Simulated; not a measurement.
## Preparing AlPO4 (P3_121) as a host crystal

Aim: the runs on the perfect crystal AlPO4 (P3_121) that a defect calculation needs first.

Main program and level: unnamed code; plane-wave PAW DFT, PBEsol; relaxation of the host's cell and atoms, in the first sound run; inputs show where later runs differ.

This is a report of a sequence of runs, with most program output left out.

### 1. Set-up

Symmetry: P3_121, No. 152, trigonal system. Conventional cell: a = 4.942 Å, b = 4.942 Å, c = 10.956 Å, α = 90.00°, β = 90.00°, γ = 120.00°. Nearest to Al lie 4 O at 1.73 to 1.74 Å. Nearest to P lie 4 O at 1.52 to 1.53 Å. Nearest to O lie 1 P at 1.52 Å and 1 Al at 1.74 Å. Nearest to O lie 1 P at 1.53 Å and 1 Al at 1.73 Å. Farther neighbours and most contacts between anions are not listed.

### 2. Host cell relaxation

Cell and atoms are relaxed together, until forces and stress fall under their thresholds.

Input file cell/input.yaml:

```yaml
crystal:
  lattice:
    - [4.9422369, 0.0, 0.0]
    - [-2.4711185, 4.2801027, 0.0]
    - [0.0, 0.0, 10.9555126]
  atoms:
    - { symbol: Al, position: [0.46561368, 0.0, 0.33333333] }
    - { symbol: Al, position: [0.0, 0.46561368, 0.66666667] }
    - { symbol: Al, position: [0.53438632, 0.53438632, 0.0] }
    - { symbol: P, position: [0.46570749, 0.0, 0.83333333] }
    - { symbol: P, position: [0.0, 0.46570749, 0.16666667] }
    - { symbol: P, position: [0.53429251, 0.53429251, 0.5] }
    - { symbol: O, position: [0.2590466, 0.41505369, 0.11682014] }
    - { symbol: O, position: [0.58494631, 0.84399291, 0.45015347] }
    - { symbol: O, position: [0.15600709, 0.7409534, 0.78348681] }
    - { symbol: O, position: [0.84399291, 0.58494631, 0.54984653] }
    - { symbol: O, position: [0.7409534, 0.15600709, 0.21651319] }
    - { symbol: O, position: [0.41505369, 0.2590466, 0.88317986] }
    - { symbol: O, position: [0.41631759, 0.29364769, 0.397295] }
    - { symbol: O, position: [0.70635231, 0.1226699, 0.73062833] }
    - { symbol: O, position: [0.8773301, 0.58368241, 0.06396167] }
    - { symbol: O, position: [0.1226699, 0.70635231, 0.26937167] }
    - { symbol: O, position: [0.58368241, 0.8773301, 0.93603833] }
    - { symbol: O, position: [0.29364769, 0.41631759, 0.602705] }
basis:
  ecutwfc: 420
  xc_grid: 2
hamiltonian:
  xc: pbesol
kpoints:
  mp_grid: { grid: [7, 7, 3] }
scf:
  occupations: { method: fixed }
  max_iter: 100
relax:
  f_tol: 0.005
  max_steps: 60
  cell: {}
output:
  forces: true
  stress: true
checkpoint:
  write: "../cell.run"
  compress: false
  write_wavefunctions: false
  write_every: 100000
```

On the command line:

```bash
$ dft run input.yaml --threads 4 --pin off --max-ram 7536MiB --backend cpu --events-out ev --progress --plain --runs-dir out
```

Wall time 23 s (4 threads of Intel Xeon 6975P-C (Granite Rapids), shared host); peak memory 0.89 GiB; 88 s of CPU time.

The steps of the relaxation:

```
step  energy less that of the first step (eV)  largest force component (eV/Å)  pressure (GPa)  volume (Å³)
   1                                   0.0000                          0.4524            3.58       231.75
   2                                  -0.0291                          0.2444            1.84       233.84
   3                                  -0.0347                          0.0367            0.04       236.07
   4                                  -0.0369                          0.0156            0.00       235.72
   5                                  -0.0372                          0.0016            0.00       235.65
   6                                  -0.0544                          0.0019            0.13       235.65
   7                                  -0.0515                          0.0083            0.01       236.47
   8                                  -0.0509                          0.0012            0.00       236.62
  9*                                  -0.0548                          0.0012            0.01       236.62
```

Relaxation steps marked * repeat the geometry before them on a plane-wave basis chosen anew for their cell, so energy and pressure can jump there. The log counts 2 steps on a newly chosen plane-wave basis, not all of them marked here; energy and pressure can jump at such steps.

The run keeps the 6 symmetry operations that it works with, so distortions that break them were not tested.

| conventional cell, symmetrised | before | after | change |
| --- | --- | --- | --- |
| a (Å) | 4.942 | 4.979 | +0.7 % |
| b (Å) | 4.942 | 4.979 | +0.7 % |
| c (Å) | 10.956 | 11.022 | +0.6 % |
| volume (Å³/atom) | 12.87 | 13.15 | +2.1 % |

The atoms that moved most (Å, as changes of fractional coordinates times the final cell):

| atom | dx | dy | dz | length |
| --- | --- | --- | --- | --- |
| O16 | 0.002 | 0.011 | -0.002 | 0.012 |
| O14 | 0.009 | 0.007 | 0.002 | 0.012 |
| O18 | -0.010 | -0.004 | -0.002 | 0.012 |
| O13 | 0.002 | -0.011 | 0.002 | 0.012 |
| O17 | 0.009 | -0.007 | -0.002 | 0.012 |
| O15 | -0.010 | 0.004 | 0.002 | 0.012 |
| O9 | 0.001 | 0.008 | -0.007 | 0.010 |
| O11 | 0.006 | 0.005 | 0.007 | 0.010 |

This step gave:

```
pressure : 0.01309 GPa
```

The relaxation ends with a largest force component of 0.0012 eV/Å and a pressure of 0.01 GPa.

### 3. Dielectric tensors of the host

The response to a uniform electric field gives the electronic dielectric tensor.

This step: plane-wave PAW DFPT, PBEsol; dielectric tensors, Born charges and zone-centre modes of the host.

Input file eps/input.yaml:

```yaml
crystal:
  lattice:
    - [4.9788424985, 2.91e-08, 0.0]
    - [-2.4894212745, 4.3118040706, 0.0]
    - [0.0, 0.0, 11.0221711905]
  atoms:
    - { symbol: Al, position: [0.4671717151, 0.0, 0.3333333333] }
    - { symbol: Al, position: [0.0, 0.4671717151, 0.6666666667] }
    - { symbol: Al, position: [0.5328282849, 0.5328282849, 0.0] }
    - { symbol: P, position: [0.4673205449, 0.0, 0.8333333333] }
    - { symbol: P, position: [0.0, 0.4673205449, 0.1666666667] }
    - { symbol: P, position: [0.5326794551, 0.5326794551, 0.5] }
    - { symbol: O, position: [0.257294618, 0.4144591709, 0.1162008236] }
    - { symbol: O, position: [0.5855408291, 0.8428354471, 0.4495341569] }
    - { symbol: O, position: [0.1571645529, 0.742705382, 0.7828674903] }
    - { symbol: O, position: [0.8428354471, 0.5855408291, 0.5504658431] }
    - { symbol: O, position: [0.742705382, 0.1571645529, 0.2171325097] }
    - { symbol: O, position: [0.4144591709, 0.257294618, 0.8837991764] }
    - { symbol: O, position: [0.4153640184, 0.2910646255, 0.3975138973] }
    - { symbol: O, position: [0.7089353745, 0.1242993929, 0.7308472306] }
    - { symbol: O, position: [0.8757006071, 0.5846359816, 0.064180564] }
    - { symbol: O, position: [0.1242993929, 0.7089353745, 0.2691527694] }
    - { symbol: O, position: [0.5846359816, 0.8757006071, 0.935819436] }
    - { symbol: O, position: [0.2910646255, 0.4153640184, 0.6024861027] }
basis:
  ecutwfc: 420
hamiltonian:
  xc: pbesol
kpoints:
  mp_grid: { grid: [6, 6, 3] }
scf:
  occupations: { method: fixed }
  max_iter: 100
phonons:
  method: dfpt
  dielectric: true
  rigid_motions: translations
```

The job ended after 3.9 min (4 threads; peak memory 3.7 GiB; 15 min of CPU time).

Electronic dielectric tensor:

```
2.41 0.00 0.00
0.00 2.41 0.00
0.00 0.00 2.45
```

Static dielectric tensor:

```
4.71 0.00 0.00
0.00 4.71 0.00
0.00 0.00 4.72
```

The principal values of the electronic dielectric tensor are 2.41, 2.41 and 2.45. The static dielectric tensor is isotropic, 4.71.

### 4. Primitive cell on a dense mesh

A dense mesh gives the host's converged energy, against which the supercell's sampling is tested.

This step: plane-wave PAW DFT, PBEsol; single point of the host's primitive cell on a dense mesh.

dense/input.yaml, as its differences from eps/input.yaml of step 3:

```diff
@@ -26,2 +26,3 @@
   ecutwfc: 420
+  xc_grid: 2
 hamiltonian:
@@ -29,9 +30,5 @@
 kpoints:
-  mp_grid: { grid: [6, 6, 3] }
+  mp_grid: { grid: [7, 7, 3] }
 scf:
-  occupations: { method: fixed }
-  max_iter: 100
-phonons:
-  method: dfpt
-  dielectric: true
-  rigid_motions: translations
+  occupations: { method: fermi_dirac, width: 0.01 }
+  max_iter: 80
```

It took 2.9 s on 4 threads; peak memory 0.85 GiB; 11 s of CPU time.

### 5. Self-consistent run

This step: plane-wave PAW DFT, PBEsol; single point of the defect-free supercell, a test of its k-points.

System of this step: AlPO4 (P3_121). The cell holds 72 atoms: 12 Al, 12 P and 48 O. Its edges and angles: a = 9.958 Å, b = 9.958 Å, c = 11.022 Å, α = 90.0°, β = 90.0°, γ = 120.0°.

Input file pristine.sampling/input.yaml:

```yaml
crystal:
  lattice:
    - [9.9576849971, 5.82e-08, 0.0]
    - [-4.9788425489, 8.6236081413, 0.0]
    - [0.0, 0.0, 11.0221711905]
  atoms:
    - { symbol: Al, position: [0.2335858576, 0.0, 0.3333333333] }
    - { symbol: Al, position: [0.0, 0.2335858576, 0.6666666667] }
    - { symbol: Al, position: [0.2664141424, 0.2664141424, 0.0] }
    - { symbol: P, position: [0.2336602724, 0.0, 0.8333333333] }
    - { symbol: P, position: [0.0, 0.2336602724, 0.1666666667] }
    - { symbol: P, position: [0.2663397276, 0.2663397276, 0.5] }
    - { symbol: O, position: [0.128647309, 0.2072295854, 0.1162008236] }
    - { symbol: O, position: [0.2927704146, 0.4214177236, 0.4495341569] }
    - { symbol: O, position: [0.0785822764, 0.371352691, 0.7828674903] }
    - { symbol: O, position: [0.4214177236, 0.2927704146, 0.5504658431] }
    - { symbol: O, position: [0.371352691, 0.0785822764, 0.2171325097] }
    - { symbol: O, position: [0.2072295854, 0.128647309, 0.8837991764] }
    - { symbol: O, position: [0.2076820092, 0.1455323128, 0.3975138973] }
    - { symbol: O, position: [0.3544676872, 0.0621496964, 0.7308472306] }
    - { symbol: O, position: [0.4378503036, 0.2923179908, 0.064180564] }
    - { symbol: O, position: [0.0621496964, 0.3544676872, 0.2691527694] }
    - { symbol: O, position: [0.2923179908, 0.4378503036, 0.935819436] }
    - { symbol: O, position: [0.1455323128, 0.2076820092, 0.6024861027] }
    - { symbol: Al, position: [0.2335858576, 0.5, 0.3333333333] }
    - { symbol: Al, position: [0.0, 0.7335858576, 0.6666666667] }
    - { symbol: Al, position: [0.2664141424, 0.7664141424, 0.0] }
    - { symbol: P, position: [0.2336602724, 0.5, 0.8333333333] }
    - { symbol: P, position: [0.0, 0.7336602724, 0.1666666667] }
    - { symbol: P, position: [0.2663397276, 0.7663397276, 0.5] }
    - { symbol: O, position: [0.128647309, 0.7072295854, 0.1162008236] }
    - { symbol: O, position: [0.2927704146, 0.9214177236, 0.4495341569] }
    - { symbol: O, position: [0.0785822764, 0.871352691, 0.7828674903] }
    - { symbol: O, position: [0.4214177236, 0.7927704146, 0.5504658431] }
    - { symbol: O, position: [0.371352691, 0.5785822764, 0.2171325097] }
    - { symbol: O, position: [0.2072295854, 0.628647309, 0.8837991764] }
    - { symbol: O, position: [0.2076820092, 0.6455323128, 0.3975138973] }
    - { symbol: O, position: [0.3544676872, 0.5621496964, 0.7308472306] }
    - { symbol: O, position: [0.4378503036, 0.7923179908, 0.064180564] }
    - { symbol: O, position: [0.0621496964, 0.8544676872, 0.2691527694] }
    - { symbol: O, position: [0.2923179908, 0.9378503036, 0.935819436] }
    - { symbol: O, position: [0.1455323128, 0.7076820092, 0.6024861027] }
    - { symbol: Al, position: [0.7335858576, 0.0, 0.3333333333] }
    - { symbol: Al, position: [0.5, 0.2335858576, 0.6666666667] }
    - { symbol: Al, position: [0.7664141424, 0.2664141424, 0.0] }
    - { symbol: P, position: [0.7336602724, 0.0, 0.8333333333] }
    - { symbol: P, position: [0.5, 0.2336602724, 0.1666666667] }
    - { symbol: P, position: [0.7663397276, 0.2663397276, 0.5] }
    - { symbol: O, position: [0.628647309, 0.2072295854, 0.1162008236] }
    - { symbol: O, position: [0.7927704146, 0.4214177236, 0.4495341569] }
    - { symbol: O, position: [0.5785822764, 0.371352691, 0.7828674903] }
    - { symbol: O, position: [0.9214177236, 0.2927704146, 0.5504658431] }
    - { symbol: O, position: [0.871352691, 0.0785822764, 0.2171325097] }
    - { symbol: O, position: [0.7072295854, 0.128647309, 0.8837991764] }
    - { symbol: O, position: [0.7076820092, 0.1455323128, 0.3975138973] }
    - { symbol: O, position: [0.8544676872, 0.0621496964, 0.7308472306] }
    - { symbol: O, position: [0.9378503036, 0.2923179908, 0.064180564] }
    - { symbol: O, position: [0.5621496964, 0.3544676872, 0.2691527694] }
    - { symbol: O, position: [0.7923179908, 0.4378503036, 0.935819436] }
    - { symbol: O, position: [0.6455323128, 0.2076820092, 0.6024861027] }
    - { symbol: Al, position: [0.7335858576, 0.5, 0.3333333333] }
    - { symbol: Al, position: [0.5, 0.7335858576, 0.6666666667] }
    - { symbol: Al, position: [0.7664141424, 0.7664141424, 0.0] }
    - { symbol: P, position: [0.7336602724, 0.5, 0.8333333333] }
    - { symbol: P, position: [0.5, 0.7336602724, 0.1666666667] }
    - { symbol: P, position: [0.7663397276, 0.7663397276, 0.5] }
    - { symbol: O, position: [0.628647309, 0.7072295854, 0.1162008236] }
    - { symbol: O, position: [0.7927704146, 0.9214177236, 0.4495341569] }
    - { symbol: O, position: [0.5785822764, 0.871352691, 0.7828674903] }
    - { symbol: O, position: [0.9214177236, 0.7927704146, 0.5504658431] }
    - { symbol: O, position: [0.871352691, 0.5785822764, 0.2171325097] }
    - { symbol: O, position: [0.7072295854, 0.628647309, 0.8837991764] }
    - { symbol: O, position: [0.7076820092, 0.6455323128, 0.3975138973] }
    - { symbol: O, position: [0.8544676872, 0.5621496964, 0.7308472306] }
    - { symbol: O, position: [0.9378503036, 0.7923179908, 0.064180564] }
    - { symbol: O, position: [0.5621496964, 0.8544676872, 0.2691527694] }
    - { symbol: O, position: [0.7923179908, 0.9378503036, 0.935819436] }
    - { symbol: O, position: [0.6455323128, 0.7076820092, 0.6024861027] }
basis:
  ecutwfc: 420
  xc_grid: 2
hamiltonian:
  xc: pbesol
kpoints:
  mp_grid: { grid: [1, 1, 1], shift: [0.25, 0.25, 0.25] }
scf:
  occupations: { method: fermi_dirac, width: 0.01 }
  max_iter: 80
```

It took 4.1 s on 4 threads; peak memory 1.6 GiB.

Numbers from this step:

- energy over dense mesh: -3.22e-4 eV/atom

### 6. Defect free supercell relaxed from its symmetric sites

This cell, the one that will hold the defects, is built from the relaxed host. Its coarser k-points can move the atoms a little, so it is relaxed from the symmetric sites, as the reference for the test of stability.

This step: plane-wave PAW DFT, PBEsol; relaxation of the defect-free supercell from its symmetric sites.

pristine.symmetric/input.yaml, as its differences from pristine.sampling/input.yaml of step 5:

```diff
@@ -88 +88,12 @@
   max_iter: 80
+output:
+  forces: true
+relax:
+  f_tol: 0.01
+  max_steps: 60
+  escape_saddle: false
+checkpoint:
+  write: "../pristine.symmetric.run"
+  compress: false
+  write_wavefunctions: false
+  write_every: 100000
```

Wall time 8.3 s (4 threads); peak memory 1.7 GiB; 30 s of CPU time.

Hardly anything moved in the relaxation; the energy changed by under 0.2 meV an atom.

### 7. Defect free supercell relaxed from displaced atoms

This step: plane-wave PAW DFT, PBEsol; relaxation of the defect-free supercell from random displacements, a test of the host's stability.

pristine.rattled/input.yaml, as its differences from pristine.symmetric/input.yaml of step 6:

```diff
@@ -92,6 +92,6 @@
   f_tol: 0.01
-  max_steps: 60
-  escape_saddle: false
+  max_steps: 120
+  random_displacement: { amplitude: 0.08, seed: 1022 }
 checkpoint:
-  write: "../pristine.symmetric.run"
+  write: "../pristine.rattled.run"
   compress: false
```

Run time: 21 s. Hardware: 4 threads; peak memory 1.7 GiB.

The steps of the relaxation:

| step | energy less that of the first step (eV) | largest force component (eV/Å) |
| --- | --- | --- |
| 1 | 0.0000 | 7.7714 |
| 2 | -4.0598 | 4.3068 |
| 3 | -7.0138 | 0.0824 |
| 4 | -7.0275 | 0.0082 |
| 5 | -7.0275 | 0.0082 |

The atoms that moved most (Å, from the sites as typed, ahead of the random displacement, the mean shift of all atoms taken out):

```
atom      dx      dy      dz  length
 O63   0.002  -0.007   0.010   0.012
 O26   0.009   0.006  -0.005   0.012
 O43  -0.001   0.010   0.005   0.012
 O31   0.010   0.005   0.000   0.011
 O66   0.007   0.005  -0.007   0.011
 O52  -0.008   0.003   0.003   0.009
 O36   0.001   0.008  -0.005   0.009
 O70   0.007  -0.006  -0.002   0.009
```

The relaxation ends 98 meV an atom lower than the displaced start, with a largest force component of 0.0082 eV/Å.

### 8. Results

```
primitive cell vectors, lengths                                      : 4.979, 4.979, 11.022 Å
electronic dielectric constant                                       : principal values (2.41, 2.41, 2.45)
static dielectric constant                                           : 4.71
gap on the k-mesh of the response run (PBEsol)                       : 5.66 eV
supercell relaxed in its symmetry less the displaced and relaxed one : 0.000 eV
energy an atom at one point at (¼, ¼, ¼) less that on the dense mesh : 0.000 eV
```

**Reading.** Step 7: The energy fell by 7.027 eV from the randomly displaced start; against the sites as typed, O63 ends farthest off, by 0.01 Å, once the mean shift is taken out. The displaced cell ends within 0.01 eV of the symmetric one relaxed in its symmetry, so no lower structure shows in this supercell. The k-mesh can miss the band edges, so this gap is an upper bound at this level. All at zero temperature.

[Logs are printed without paths, hosts, clocks, repeated set-up lines and the standing remarks that a program may print on its own settings, such as how far it seeks lower states.]

[Hosts, paths, dates, database ids (printed as entryN), source tags and the programs' standing remarks are cut or masked in the printed files.]

[Runs of the host that timed out are not shown.]

[For some hosts the program warned that the k-mesh of the response run may be too coarse for force constants and the static dielectric constant; such warnings are not always shown.]
